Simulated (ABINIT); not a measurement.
# NaCoO2 (R-3m): a self-consistent loop beyond G0W0, cycle by cycle

How far does self-consistency move the gap of NaCoO2 (R-3m)?

Calculated with ABINIT 10.8.3; PBEsol and many-body steps on it, plane waves.

### Step 1. Set-up

Symmetry: R-3m, No. 166, trigonal system. Conventional cell: a = 2.881 Å, b = 2.881 Å, c = 15.440 Å, α = 90.00°, β = 90.00°, γ = 120.00°. Nearest to Na lie 6 O at 2.30 Å. Nearest to Co lie 6 O at 1.93 Å. O has 3 Co at 1.93 Å and 3 Na at 2.30 Å nearest. Farther neighbours and most contacts between anions are not listed.

The cell and positions are those that the Materials Project relaxed with its own functionals (PBE, PBE+U or r2SCAN), kept fixed.

### Step 2. Empty states on the mesh, 4×4×4 mesh, 47 bands

This step: ABINIT 10.8.3; DFT, PBEsol, plane waves, norm-conserving pseudopotentials.

The sums over transitions need many empty states on a uniform mesh; this step solves for them.

run.abi

```
acell 3*1.0 Angstrom
rprim 
  1.440684582185 0.831779631315 5.146655142004
  -1.440684582185 0.831779631315 5.146655142004
  0.000000000000 -1.663559262711 5.146655141991
ntypat 3
znucl 11 27 8
natom 4
typat 1 2 3 3
xred 
  0.000000000000 0.000000000000 0.000000000000
  0.500000000000 0.500000000000 0.500000000000
  0.230592940000 0.230592940000 0.230592940000
  0.769407060000 0.769407060000 0.769407060000
pp_dirpath "pseudos"
pseudos "Na.upf, Co.upf, O.upf"
ecut 42
ngkpt 4 4 4
nshiftk 1
shiftk 0 0 0
kptopt 1
chksymbreak 0
iscf -2
irdden 1
istwfk *1
nband 47
nbdbuf 4
tolwfr 1e-09
nstep 60
prtvol 0
indata_prefix "in"
outdata_prefix "out"
tmpdata_prefix "tmp"
```

On the command line:

```
$ OMP_NUM_THREADS=1 mpirun -n 8 abinit run.abi > log
```

Numbers of over 12 decimals in the logs are rounded to 6 here.

The program printed:

```text
.Version 10.8.3 of ABINIT. v10.8.2 released Aug 2026.

 Symmetries : space group R-3 m (#166); Bravais hR (rhombohedral)
[... echo of the input left out ...]
== DATASET  1 ==================================================================
-   mpi_nproc: 8, omp_nthreads: 1 (-1 if OMP is not activated)
-    --> not optimal distribution: autoparal keyword recommended in input file <--

--- !DatasetInfo
iteration_state: {dtset: 1, }
dimensions: {natom: 4, nkpt: 13, mband: 47, nsppol: 1, nspinor: 1, nspden: 1, mpw: 3268, }
cutoff_energies: {ecut:  42.0, pawecutdg:  -1.0, }
[...]
0.87919    0.87919    0.88425    0.92117    0.92117    0.95187    1.08106    1.08106
   1.09011    1.10583    1.23598    1.23684    1.23684    1.24099    1.24099    1.31414
   1.31414    1.53315    1.62024    1.62024    1.66802    1.67384    1.67384
 prteigrs : prtvol=0 or 1, do not print more k-points.

== END DATASET(S) ==============================================================
================================================================================

 -outvars: echo values of variables after computation  --------
            nband          47
             nkpt          13
          spgroup         166
 [... the other variables as echoed above ...]

 Calculation completed.
```

The job ended after 11 s (8 MPI ranks of Arm Neoverse V2, shared host; peak memory 0.64 GiB; 88 s of CPU time).

This step gave:

| Property | Result |
| --- | --- |
| gap | 0.7864 eV |
| k of the valence top | 0.5, 0.25, 0.25 |
| k of the conduction bottom | 0.5, 0.25, 0.25 |
| least direct gap | 0.7864 eV |
| k points computed | 13 |
| lowest point of the top converged band, above the valence top | 35.30 eV |

On this mesh the gap is 0.786 eV.

The density comes from a self-consistent run that is not shown.

### Step 3. Screening, 4×4×4 mesh, 43 bands, screening to 106.1 eV

The RPA dielectric matrix is built and inverted for each q.

This step: RPA screening on PBEsol, plane waves, norm-conserving pseudopotentials.

run.abi: that of step 2 with these lines changed.

```diff
@@ -22,10 +22,11 @@
 chksymbreak 0
-iscf -2
-irdden 1
 istwfk *1
-nband 47
-nbdbuf 4
-tolwfr 1e-09
-nstep 60
-prtvol 0
+occopt 1
+irdwfk 1
+optdriver 3
+nband 43
+ecuteps 3.9
+inclvkb 2
+awtr 1
+symchi 1
 indata_prefix "in"
```

The program printed:

```text
.Version 10.8.3 of ABINIT. v10.8.2 released Aug 2026.

 Symmetries : space group R-3 m (#166); Bravais hR (rhombohedral)
[... echo of the input left out ...]
== DATASET  1 ==================================================================
-   mpi_nproc: 8, omp_nthreads: 1 (-1 if OMP is not activated)

--- !DatasetInfo
iteration_state: {dtset: 1, }
dimensions: {natom: 4, nkpt: 13, mband: 43, nsppol: 1, nspinor: 1, nspden: 1, mpw: 3268, }
cutoff_energies: {ecut:  42.0, pawecutdg:  -1.0, }
electrons: {nelect:   3.80000000E+01, charge:   0.00000000E+00, occopt:   1.00000000E+00, tsmear:   1.00000000E-02, }

 SCREENING: Calculation of the susceptibility and dielectric matrices

 Based on a program developped by R.W. Godby, V. Olevano, G. Onida, and L. Reining.
 Incorporated in ABINIT by V. Olevano, G.-M. Rignanese, and M. Torrent.
.Using double precision arithmetic ; gwpc =  8

[... cell and pseudopotentials left out ...]
--------------------------------------------------------------------------------

 ==== K-mesh for the wavefunctions ====
 Number of points in the irreducible wedge :    13
[... list of points left out ...]
 Together with 12 symmetry operations and time-reversal symmetry
 yields    64 points in the full Brillouin Zone.

 ==== Q-mesh for the screening function ====
 Number of points in the irreducible wedge :    13
[... list of points left out ...]
 Together with 12 symmetry operations and time-reversal symmetry
 yields    64 points in the full Brillouin Zone.

 setmesh: FFT mesh size selected  =    40x   40x   40
          total number of points  =        64000

 vcoul_init : cutoff-mode = AUXILIARY_FUNCTION
 q-points for optical limit:   1
     1)      0.000010    0.000020    0.000030

- screening: taking advantage of time-reversal symmetry
- Maximum band index for partially occupied states nbvw = 19
- Remaining bands to be divided among processors   nbcw = 24
- Number of bands treated by each node ~3

 Number of electrons calculated from density =   38.0000; Expected =   38.0000
 average of density, n =  0.152172
 r_s =    1.1620
 omega_plasma =   37.6290 [eV]

 calculating chi0 at frequencies [eV] :
  1    0.000000E+00    0.000000E+00
  2    0.000000E+00    3.762897E+01

--------------------------------------------------------------------------------
  q-point number  1        q = ( 0.000000, 0.000000, 0.000000) [r.l.u.]
--------------------------------------------------------------------------------
[... chi0 elements left out ...]
 For q-point:  0.000010 0.000020 0.000030
  dielectric constant =  10.3425
  dielectric constant without local fields =  11.1463

  Average fulfillment of the sum rule on Im[epsilon] for q-point    1 :     25.75  [%]
[... wings left out ...]
  q-point number  2        q = ( 0.250000, 0.000000, 0.000000) [r.l.u.]
--------------------------------------------------------------------------------
[... chi0 elements left out ...]
  Average fulfillment of the sum rule on Im[epsilon] for q-point    2 :     34.50  [%]

 [... 11 further q-points ...]
```

The job ended after 22 s (8 MPI ranks; peak memory 3.1 GiB; 3 min of CPU time).

Numbers from this step:

```yaml
eps_infinity_with_local_fields_on_this_mesh_along_the_program_s_q_direction: 10.34
the_same_without_local_fields: 11.15
plasma_frequency: 37.63 eV
plane_waves_in_the_screening_matrix: 99
```

Local fields lower ε∞ by 7 %.

### Step 4. G0W0

The self-energy is evaluated for the states that the input lists, and the levels follow from it, in one-shot runs by the linearised quasiparticle equation.

This step: G0W0 on PBEsol, plane waves, norm-conserving pseudopotentials.

run.abi: that of step 3 with these lines changed.

```diff
@@ -25,8 +25,17 @@
 irdwfk 1
-optdriver 3
+optdriver 4
 nband 43
+gwcalctyp 0
+ecutsigx 42
+symsigma 1
+nkptgw 2
+kptgw 
+  0.5000000000 0.2500000000 0.2500000000
+  0.0000000000 0.0000000000 0.0000000000
+bdgw 
+  18 21
+  17 21
 ecuteps 3.9
-inclvkb 2
-awtr 1
-symchi 1
+irdscr 1
+ppmodel 1
 indata_prefix "in"
```

The program printed:

```text
.Version 10.8.3 of ABINIT. v10.8.2 released Aug 2026.

 Symmetries : space group R-3 m (#166); Bravais hR (rhombohedral)
[... echo of the input left out ...]
== DATASET  1 ==================================================================
-   mpi_nproc: 8, omp_nthreads: 1 (-1 if OMP is not activated)

--- !DatasetInfo
iteration_state: {dtset: 1, }
dimensions: {natom: 4, nkpt: 13, mband: 43, nsppol: 1, nspinor: 1, nspden: 1, mpw: 3268, }
cutoff_energies: {ecut:  42.0, pawecutdg:  -1.0, }
electrons: {nelect:   3.80000000E+01, charge:   0.00000000E+00, occopt:   1.00000000E+00, tsmear:   1.00000000E-02, }

 SIGMA: Calculation of the GW corrections

 Based on a program developped by R.W. Godby, V. Olevano, G. Onida, and L. Reining.
 Incorporated in ABINIT by V. Olevano, G.-M. Rignanese, and M. Torrent.
.Using double precision arithmetic ; gwpc =  8

[... cell and pseudopotentials left out ...]
--------------------------------------------------------------------------------

 ==== K-mesh for the wavefunctions ====
 Number of points in the irreducible wedge :    13
[... list of points left out ...]
 Together with 12 symmetry operations and time-reversal symmetry
 yields    64 points in the full Brillouin Zone.

 ==== Q-mesh for screening function ====
 Number of points in the irreducible wedge :    13
[... list of points left out ...]
 Together with 12 symmetry operations and time-reversal symmetry
 yields    64 points in the full Brillouin Zone.

 vcoul_init : cutoff-mode = AUXILIARY_FUNCTION
 q-points for optical limit:   1
     1)      0.000010    0.000020    0.000030
 setmesh: FFT mesh size selected  =    60x   60x   60
          total number of points  =       216000

 Number of electrons calculated from density =   38.0000; Expected =   38.0000
 average of density, n =  0.152172
 r_s =    1.1620
 omega_plasma =   37.6290 [eV]

 === KS Band Gaps ===
  >>>> For spin  1
   Minimum direct gap =   0.7864 [eV], located at k-point      :   0.5000  0.2500  0.2500
   Fundamental gap    =   0.7864 [eV], Top of valence bands at :   0.5000  0.2500  0.2500
                                       Bottom of conduction at :   0.5000  0.2500  0.2500
 SIGMA fundamental parameters:
 PLASMON POLE MODEL  1
 number of plane-waves for SigmaX                 3179
 number of plane-waves for SigmaC and W             99
 number of plane-waves for wavefunctions          3179
 number of bands                                    43
 number of independent spin polarizations            1
 number of spinorial components                      1
 number of k-points in IBZ                          13
 number of q-points in IBZ                          13
 number of symmetry operations                      12
 number of k-points in BZ                           64
 number of q-points in BZ                           64
 number of frequencies for dSigma/dE                 9
 frequency step for dSigma/dE [eV]                0.25
 number of omega for Sigma on real axis              0
 max omega for Sigma on real axis  [eV]           0.00
 zcut for avoiding poles [eV]                     0.10

 EPSILON^-1 parameters (SCR file):
 dimension of the eps^-1 matrix on file             99
 dimension of the eps^-1 matrix used                99
 number of plane-waves for wavefunctions          3179
 number of bands                                    43
 number of q-points in IBZ                          13
 number of frequencies                               2
 number of real frequencies                          1
 number of imag frequencies                          1

 matrix elements of self-energy operator (all in [eV])

 Perturbative Calculation

--- !SelfEnergy_ee
iteration_state: {dtset: 1, }
kpoint     : [   0.500,    0.250,    0.250, ]
spin       : 1
KS_gap     :    0.786
QP_gap     :    1.753
Delta_QP_KS:    0.966
data: !SigmaeeData |
     Band     E0 <VxcDFT>   SigX SigC(E0)      Z dSigC/dE  Sig(E)    E-E0       E
       18   6.300 -28.470 -36.162   8.407   0.709  -0.411 -27.963   0.507   6.807
       19   6.741 -28.432 -35.734   8.024   0.713  -0.402 -27.917   0.515   7.256
       20   7.528 -26.524 -20.410  -4.090   0.732  -0.367 -25.043   1.481   9.009
       21   8.401 -27.248 -20.860  -4.176   0.724  -0.380 -25.646   1.602  10.002

--- !SelfEnergy_ee
iteration_state: {dtset: 1, }
kpoint     : [   0.000,    0.000,    0.000, ]
spin       : 1
KS_gap     :    2.045
QP_gap     :    3.149
Delta_QP_KS:    1.105
data: !SigmaeeData |
     Band     E0 <VxcDFT>   SigX SigC(E0)      Z dSigC/dE  Sig(E)    E-E0       E
       17   5.588 -28.629 -36.042   8.224   0.697  -0.434 -28.064   0.565   6.153
       18   5.588 -28.629 -36.042   8.224   0.697  -0.434 -28.064   0.565   6.153
       19   6.561 -27.831 -35.332   8.148   0.712  -0.404 -27.371   0.461   7.021
       20   8.605 -27.282 -21.540  -3.580   0.724  -0.382 -25.717   1.565  10.170
       21   8.605 -27.282 -21.540  -3.580   0.724  -0.382 -25.717   1.565  10.170

== END DATASET(S) ==============================================================
================================================================================

 -outvars: echo values of variables after computation  --------
           etotal      0.0000000000E+00
            nband          43
             nkpt          13
          spgroup         166
 [... the other variables as echoed above ...]

 Calculation completed.
```

It took 5.6 s on 8 MPI ranks; peak memory 2.3 GiB; 44 s of CPU time.

This step gave:

```
G0W0 gap on the points computed              : 1.753 eV
starting gap on the mesh                     : 0.7864 eV
k of the valence top                         : 0.5, 0.25, 0.25
k of the conduction bottom                   : 0.5, 0.25, 0.25
Z at the valence top                         : 0.713
Z at the conduction bottom                   : 0.732
least direct G0W0 gap on the computed points : 1.753 eV
```

The gap on the mesh goes from 0.79 eV to 1.75 eV, a correction of +0.97 eV.

### Step 5. evGW0, cycle 1

This step: evGW0 on PBEsol, plane waves, norm-conserving pseudopotentials.

run.abi: that of step 4 with these lines changed.

```diff
@@ -27,12 +27,34 @@
 nband 43
-gwcalctyp 0
+gwcalctyp 10
 ecutsigx 42
 symsigma 1
-nkptgw 2
+nkptgw 13
 kptgw 
+  0.0000000000 0.0000000000 0.0000000000
+  0.2500000000 0.0000000000 0.0000000000
+  0.5000000000 0.0000000000 0.0000000000
+  0.2500000000 0.2500000000 0.0000000000
+  0.5000000000 0.2500000000 0.0000000000
+  -0.2500000000 0.2500000000 0.0000000000
+  0.5000000000 0.5000000000 0.0000000000
+  0.2500000000 0.2500000000 0.2500000000
   0.5000000000 0.2500000000 0.2500000000
-  0.0000000000 0.0000000000 0.0000000000
+  -0.2500000000 0.2500000000 0.2500000000
+  0.5000000000 0.5000000000 0.2500000000
+  -0.2500000000 0.5000000000 0.2500000000
+  0.5000000000 0.5000000000 0.5000000000
 bdgw 
-  18 21
-  17 21
+  11 23
+  11 23
+  11 23
+  11 23
+  11 23
+  11 23
+  11 23
+  11 23
+  11 23
+  11 23
+  11 23
+  11 23
+  11 23
 ecuteps 3.9
```

The program printed:

```text
.Version 10.8.3 of ABINIT. v10.8.2 released Aug 2026.

 Symmetries : space group R-3 m (#166); Bravais hR (rhombohedral)
[... echo of the input left out ...]
== DATASET  1 ==================================================================
-   mpi_nproc: 8, omp_nthreads: 1 (-1 if OMP is not activated)

--- !DatasetInfo
iteration_state: {dtset: 1, }
dimensions: {natom: 4, nkpt: 13, mband: 43, nsppol: 1, nspinor: 1, nspden: 1, mpw: 3268, }
cutoff_energies: {ecut:  42.0, pawecutdg:  -1.0, }
electrons: {nelect:   3.80000000E+01, charge:   0.00000000E+00, occopt:   1.00000000E+00, tsmear:   1.00000000E-02, }

 SIGMA: Calculation of the GW corrections

 Based on a program developped by R.W. Godby, V. Olevano, G. Onida, and L. Reining.
 Incorporated in ABINIT by V. Olevano, G.-M. Rignanese, and M. Torrent.
.Using double precision arithmetic ; gwpc =  8

[... cell and pseudopotentials left out ...]
--------------------------------------------------------------------------------

 ==== K-mesh for the wavefunctions ====
 Number of points in the irreducible wedge :    13
[... list of points left out ...]
 Together with 12 symmetry operations and time-reversal symmetry
 yields    64 points in the full Brillouin Zone.

 ==== Q-mesh for screening function ====
 Number of points in the irreducible wedge :    13
[... list of points left out ...]
 Together with 12 symmetry operations and time-reversal symmetry
 yields    64 points in the full Brillouin Zone.

 vcoul_init : cutoff-mode = AUXILIARY_FUNCTION
 q-points for optical limit:   1
     1)      0.000010    0.000020    0.000030
 setmesh: FFT mesh size selected  =    60x   60x   60
          total number of points  =       216000

 Number of electrons calculated from density =   38.0000; Expected =   38.0000
[...]
spin       : 1
KS_gap     :    1.504
QP_gap     :    2.608
Delta_QP_KS:    1.103
data: !SigmaeeData |
     Band     E_DFT   <VxcDFT>   E(N-1)  <Hhartree>   SigX  SigC[E(N-1)]    Z     dSigC/dE  Sig[E(N)]  DeltaE  E(N)_pert E(N)_diago
[...]
--- !SelfEnergy_ee
iteration_state: {dtset: 1, }
kpoint     : [   0.500,    0.500,    0.500, ]
spin       : 1
KS_gap     :    1.974
QP_gap     :    3.081
Delta_QP_KS:    1.107
data: !SigmaeeData |
     Band     E_DFT   <VxcDFT>   E(N-1)  <Hhartree>   SigX  SigC[E(N-1)]    Z     dSigC/dE  Sig[E(N)]  DeltaE  E(N)_pert E(N)_diago
[...]
22    12.290   -14.225    12.290    26.515    -9.179    -3.679     0.811    -0.233   -13.116     1.109    13.400    13.658
       23    13.610   -15.388    13.610    28.998    -9.383    -4.482     0.806    -0.241   -14.160     1.228    14.838    15.133

 New Fermi energy :        3.126478E-01 Ha ,    8.507579E+00 eV

 === QP Band Gaps ===
  >>>> For spin  1
   Minimum direct gap =   2.0886 [eV], located at k-point      :   0.5000  0.2500  0.2500
   Fundamental gap    =   2.0886 [eV], Top of valence bands at :   0.5000  0.2500  0.2500
                                       Bottom of conduction at :   0.5000  0.2500  0.2500

 writing QP data on file : out_QPS

 Convergence of QP corrections
 >>>>> For spin  1 <<<<<
.  kptgw no:  1; Maximum DeltaE = (  -0.077   0.012) for band index: 11
.  kptgw no:  2; Maximum DeltaE = (   0.054   0.010) for band index: 11
.  kptgw no:  3; Maximum DeltaE = (  -0.020   0.005) for band index: 11
[...]
.  kptgw no: 12; Maximum DeltaE = (   1.456  -0.007) for band index: 10
.  kptgw no: 13; Maximum DeltaE = (   0.048   0.005) for band index: 11

== END DATASET(S) ==============================================================
================================================================================

 -outvars: echo values of variables after computation  --------
           etotal      0.0000000000E+00
            nband          43
             nkpt          13
          spgroup         166
 [... the other variables as echoed above ...]

 Calculation completed.
```

Wall time 78 s (8 MPI ranks); peak memory 6.5 GiB.

Numbers from this step:

```
quasiparticle gap on the mesh                         : 2.089 eV
gap of the density functional on the mesh             : 0.7864 eV
k of the valence top                                  : 0.5, 0.25, 0.25
k of the conduction bottom                            : 0.5, 0.25, 0.25
Z at the valence top                                  : 0.713
Z at the conduction bottom                            : 0.732
least direct quasiparticle gap on the computed points : 2.089 eV
```

Against G0W0 in ABINIT (4×4×4 mesh, 43 bands, screening to 106.1 eV, Godby-Needs plasmon pole), the gap moves by +0.336 eV. This first cycle still uses the starting levels; it takes the full correction, at all points of the mesh, and its linearised value is 1.753 eV.

### Step 6. evGW0, cycle 2

The corrected levels of the last cycle go back in.

run.abi: that of step 5 with these lines changed.

```diff
@@ -62,2 +62,3 @@
 ppmodel 1
+irdqps 1
 indata_prefix "in"
```

The program printed:

```text
.Version 10.8.3 of ABINIT. v10.8.2 released Aug 2026.

 Symmetries : space group R-3 m (#166); Bravais hR (rhombohedral)
[... echo of the input left out ...]
== DATASET  1 ==================================================================
-   mpi_nproc: 8, omp_nthreads: 1 (-1 if OMP is not activated)

--- !DatasetInfo
iteration_state: {dtset: 1, }
dimensions: {natom: 4, nkpt: 13, mband: 43, nsppol: 1, nspinor: 1, nspden: 1, mpw: 3268, }
cutoff_energies: {ecut:  42.0, pawecutdg:  -1.0, }
[...]
.  kptgw no:  3; Maximum DeltaE = (   0.058   0.005) for band index: 11
[...]
.  kptgw no: 12; Maximum DeltaE = (   0.070   0.005) for band index: 11
.  kptgw no: 13; Maximum DeltaE = (  -0.046   0.000) for band index: 10

== END DATASET(S) ==============================================================
================================================================================

 -outvars: echo values of variables after computation  --------
           etotal      0.0000000000E+00
            nband          43
             nkpt          13
          spgroup         166
 [... the other variables as echoed above ...]

 Calculation completed.
```

Elapsed: 78 s, on 8 MPI ranks; peak memory 6.5 GiB.

This step gave:

```
quasiparticle gap on the mesh                         : 1.957 eV
gap of the density functional on the mesh             : 0.7864 eV
k of the valence top                                  : 0.5, 0.25, 0.25
k of the conduction bottom                            : 0.5, 0.25, 0.25
least direct quasiparticle gap on the computed points : 1.957 eV
```

Against the cycle before, the gap moves by −0.132 eV.

(Part 1 of 3 ends here.)

[Paths, hosts, dates, memory and timing lines, banners, echoed tables and standing remarks are left out of the program output.]

[Logs are printed without paths, hosts, clocks, repeated set-up lines and the standing remarks that a program may print on its own settings, such as how far it seeks lower states.]

[Runs of the session that timed out or met a known fault of the program may be left out.]

[Hosts, paths, dates, database ids (printed as entryN), source tags and the programs' standing remarks are cut or masked in the printed files.]

[G0W0 gaps are taken among the corrected bands and points alone; a level outside them can change the order at an edge.]

[Where the unnamed code stands beside ABINIT at settings called matched, ABINIT's density can come from a denser mesh and the files from another edition; pairs whose starting gaps differed by over 0.03 eV were left out, so agreement reads better than it is.]
